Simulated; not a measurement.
In doubt: masses and optical values from hybrid runs of this build are listed as unsure (in some of the runs), which bears on the screening that GW takes from such a start.

LiGaO2 (Pna2_1), computed twice by G0W0.

```yaml
crystal:
  lattice:
    - [5.39500, 0.00000, 0.00000]
    - [0.00000, 6.36700, 0.00000]
    - [0.00000, 0.00000, 5.00500]
  atoms:
    - { symbol: Li, position: [0.41800, 0.12800, 0.51000] }
    - { symbol: Li, position: [0.58200, 0.87200, 0.01000] }
    - { symbol: Li, position: [0.08200, 0.62800, 0.01000] }
    - { symbol: Li, position: [0.91800, 0.37200, 0.51000] }
    - { symbol: Ga, position: [0.08226, 0.12627, 0.00000] }
    - { symbol: Ga, position: [0.91774, 0.87373, 0.50000] }
    - { symbol: Ga, position: [0.41774, 0.62627, 0.50000] }
    - { symbol: Ga, position: [0.58226, 0.37373, 0.00000] }
    - { symbol: O, position: [0.06820, 0.11170, 0.36950] }
    - { symbol: O, position: [0.93180, 0.88830, 0.86950] }
    - { symbol: O, position: [0.43180, 0.61170, 0.86950] }
    - { symbol: O, position: [0.56820, 0.38830, 0.36950] }
    - { symbol: O, position: [0.40690, 0.13760, 0.89370] }
    - { symbol: O, position: [0.59310, 0.86240, 0.39370] }
    - { symbol: O, position: [0.09310, 0.63760, 0.39370] }
    - { symbol: O, position: [0.90690, 0.36240, 0.89370] }
```

The cell and positions come from the Crystallography Open Database and are kept as given unless a step says otherwise.

The first (start HSE06, 4×2×4 mesh, 942 empty bands, screening to 180 eV, PAW set soft_1 files; 1 × NVIDIA H100 80GB HBM3 (shared by 6 runs) with 3 threads of AMD EPYC 7R13 (Zen 3), shared host) gave, on its mesh: starting gap 5.17 eV, G0W0 gap 6.47 eV, RPA ε∞ (mean) 2.63, 5.4 min.

Q: The second changes start from HSE06 to r2SCAN. What does it give?

It gave: starting gap 4.05 eV, G0W0 gap 5.96 eV, RPA ε∞ (mean) 2.89, 2.6 min. The G0W0 gap moves by −0.51 eV, −1.12 eV from the start and +0.61 eV from the correction. Σc changes by +0.33 eV at the valence top and −0.07 eV at the conduction bottom, and Σx − Vxc between them by +1.02 eV.

Limits: not at the basis limit; no spin-orbit coupling; coarse k mesh.

[Paths, hosts, dates, memory and timing lines, banners, echoed tables and standing remarks are left out of the program output.]

[Logs are printed without paths, hosts, clocks, repeated set-up lines and the standing remarks that a program may print on its own settings, such as how far it seeks lower states.]

[Runs of the session that timed out or met a known fault of the program may be left out.]

[Cells called generated may have been cut or substituted from an entry of the Crystallography Open Database or the Materials Project.]

[Hosts, paths, dates, database ids (printed as entryN), source tags and the programs' standing remarks are cut or masked in the printed files.]
